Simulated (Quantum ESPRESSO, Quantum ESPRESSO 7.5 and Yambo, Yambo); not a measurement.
## ZrS2 (P-3m1): G0W0 on several meshes in Yambo

Aim: the GW shift of ZrS2 (P-3m1) against the k mesh.

Main program and level: Quantum ESPRESSO 7.5 and Yambo 5.3.0; PBE and many-body steps on it, plane waves.

Most raw output is cut from this account.

## Step 1: Set-up

Symmetry: P-3m1, No. 164, trigonal system. The conventional cell has a = 3.691 Å, b = 3.691 Å, c = 6.041 Å, α = 90.00°, β = 90.00°, γ = 120.00°. Zr has 6 S at 2.57 Å nearest. Nearest to S lie 3 Zr at 2.57 Å. Farther neighbours and most contacts between anions are not listed.

The cell and positions are those that the Materials Project relaxed with its own functionals (PBE, PBE+U or r2SCAN), kept fixed.

## Step 2: Empty states on the mesh, 6×6×4 mesh, 309 bands

This step: Quantum ESPRESSO 7.5; DFT, PBE, plane waves, norm-conserving pseudopotentials.

The sums over transitions need many empty states on a uniform mesh; this step solves for them.

Input file pw.in:

```
&control
  calculation = 'nscf'
  prefix = 'x'
  outdir = 'o'
  pseudo_dir = 'pseudo'
/
&system
  ibrav = 0
  nat = 3
  ntyp = 2
  ecutwfc = 58.0
  nbnd = 309
  force_symmorphic = .true.
/
&electrons
  conv_thr = 1e-9
  electron_maxstep = 80
  diago_full_acc = .true.
  diago_thr_init = 5e-6
/
ATOMIC_SPECIES
  Zr 91.224 Zr.upf
  S 32.06 S.upf
CELL_PARAMETERS angstrom
  3.6913825498 0.0000000000 0.0000000000
  -1.8456912749 3.1968310632 0.0000000000
  0.0000000000 0.0000000000 6.0410770100
ATOMIC_POSITIONS crystal
  Zr 0.0000000000 0.0000000000 0.0000000000
  S 0.6666666667 0.3333333333 0.7620900300
  S 0.3333333333 0.6666666667 0.2379099700
K_POINTS automatic
  6 6 4 0 0 0
```

Command:

```console
$ OMP_NUM_THREADS=1 mpirun -n 4 pw.x -nk 4 -in pw.in > pw.out
```

Elapsed: 96 s, on 4 MPI ranks of Arm Neoverse V1, shared host; peak memory 0.61 GiB; 6.4 min of CPU time.

Numbers from this step:

```yaml
gap: 1.069 eV
k_of_the_valence_top: 0, 0, 0
k_of_the_conduction_bottom: 0, -0.5, -0.5
least_direct_gap: 1.628 eV
k_points_computed: 24
lowest_point_of_the_top_converged_band_above_the_valence_top: 138.1203 eV
```

On this mesh the gap is 1.069 eV.

The density comes from a self-consistent run that is not shown.

## Step 3: Conversion and set-up

This step: Yambo 5.3.0; conversion and set-up on PBE, plane waves, norm-conserving pseudopotentials.

The states are converted to the many-body program's format and the q mesh is built.

Command:

```console
$ (cd o/x.save; p2y > p2y.log; mv SAVE ../..); yambo > setup.log
```

## Step 4: 6×6×4

Now the one-shot GW correction: screening in the RPA, then the self-energy of the levels asked for.

This step: G0W0 on PBE, plane waves, norm-conserving pseudopotentials.

Input file gw2.in:

```
HF_and_locXC
gw0
dyson
ppa
em1d
rim_cut
RandQpts= 1000000
RandGvec= 1 RL
EXXRLvcs= 58 Ry
VXCRLvcs= 232 Ry
Chimod= "HARTREE"
% BndsRnXp
 1 | 133 |
%
NGsBlkXp= 10 Ry
% LongDrXp
 1 | 1 | 1 |
%
% GbndRnge
 1 | 133 |
%
DysSolver= "n"
ExtendOut
PPAPntXp= 27.21138 eV
% QPkrange
 1 | 1 | 11 | 14 |
 12 | 12 | 11 | 14 |
%
```

Command:

```console
$ OMP_NUM_THREADS=1 mpirun -n 4 yambo -F gw2.in -J gw2 -C gw2 > gw2.log
```

Numbers from this step:

* G0W0 gap on the points computed: 2.129 eV
* starting gap on the mesh: 1.069 eV
* k of the valence top: 0, 0, 0
* k of the conduction bottom: 0, -0.5, -0.5
* least direct G0W0 gap on the computed points: 2.881 eV
* Z at the valence top: 0.7726
* Z at the conduction bottom: 0.7889

The gap on the mesh goes from 1.07 eV to 2.13 eV, a correction of +1.06 eV.

## Step 5: Empty states on the mesh, 3×3×2 mesh, 133 bands

This step: Quantum ESPRESSO 7.5; DFT, PBE, plane waves, norm-conserving pseudopotentials.

Edit pw.in of step 2 so:

```diff
@@ -11,3 +11,3 @@
   ecutwfc = 58.0
-  nbnd = 309
+  nbnd = 133
   force_symmorphic = .true.
@@ -32,2 +32,2 @@
 K_POINTS automatic
-  6 6 4 0 0 0
+  3 3 2 0 0 0
```

Command:

```console
$ OMP_NUM_THREADS=1 mpirun -n 4 pw.x -nk 4 -in pw.in > pw.out
```

Elapsed: 9.3 s, on 4 MPI ranks; peak memory 0.35 GiB; 37 s of CPU time.

Numbers from this step:

```
gap                                                           : 1.273 eV
k of the valence top                                          : 0, 0, 0
k of the conduction bottom                                    : 0, 0.3333, -0.5
least direct gap                                              : 1.628 eV
k points computed                                             : 6
lowest point of the top converged band, above the valence top : 73.3127 eV
```

On this mesh the gap is 1.273 eV.

## Step 6: Conversion and set-up

This step: Yambo 5.3.0; conversion and set-up on PBE, plane waves, norm-conserving pseudopotentials.

Command:

```console
$ (cd o/x.save; p2y > p2y.log; mv SAVE ../..); yambo > setup.log
```

## Step 7: 3×3×2

This step: G0W0 on PBE, plane waves, norm-conserving pseudopotentials.

gw11.in, as its differences from gw2.in of step 4:

```diff
@@ -26,3 +26,3 @@
  1 | 1 | 11 | 14 |
- 12 | 12 | 11 | 14 |
+ 4 | 4 | 11 | 14 |
 %
```

Command:

```console
$ OMP_NUM_THREADS=1 mpirun -n 4 yambo -F gw11.in -J gw11 -C gw11 > gw11.log
```

This step gave:

```yaml
g0w0_gap_on_the_points_computed: 2.295 eV
starting_gap_on_the_mesh: 1.273 eV
k_of_the_valence_top: 0, 0, 0
k_of_the_conduction_bottom: 0, 0.3333, -0.5
least_direct_g0w0_gap_on_the_computed_points: 2.846 eV
z_at_the_valence_top: 0.7736
z_at_the_conduction_bottom: 0.7887
```

Against G0W0 in Yambo (6×6×4 mesh, 133 bands, screening to 136.1 eV, Godby-Needs plasmon pole), the gap moves by +0.165 eV.

## Step 8: The runs together

| run | mesh | bands | screening cutoff (eV) | DFT gap (eV) | gap on the mesh (eV) | direct (eV) |
| --- | --- | --- | --- | --- | --- | --- |
| 6×6×4 | 6×6×4 | 133 | 136.1 | 1.069 | 2.129 | 2.881 |
| 3×3×2 | 3×3×2 | 133 | 136.1 | 1.273 | 2.295 | 2.846 |

## Step 9: What came out

```json
{
 "6×6×4": "2.129 eV",
 "3×3×2": "2.295 eV",
 "known limits": "not at the basis limit; no spin-orbit coupling; coarse k mesh"
}
```

What this shows: 3×3×2: +0.165 eV against 6×6×4, +0.204 eV of it in the start. Bands and cutoff are finite, so the gap is not at the basis limit. The miss can reach some tenths of an eV and take either sign; the mesh is an error of its own. In the G0W0 runs levels were corrected at 2 k points alone, so a gap called «on the mesh» is the least over those, and an edge elsewhere would be missed. The many-body steps are scalar-relativistic: spin-orbit coupling is not in them.

[Paths, hosts, dates, memory and timing lines, banners, echoed tables and standing remarks are left out of the program output.]

[Logs are printed without paths, hosts, clocks, repeated set-up lines and the standing remarks that a program may print on its own settings, such as how far it seeks lower states.]

[Runs of the session that timed out or met a known fault of the program may be left out.]

[Hosts, paths, dates, database ids (printed as entryN), source tags and the programs' standing remarks are cut or masked in the printed files.]
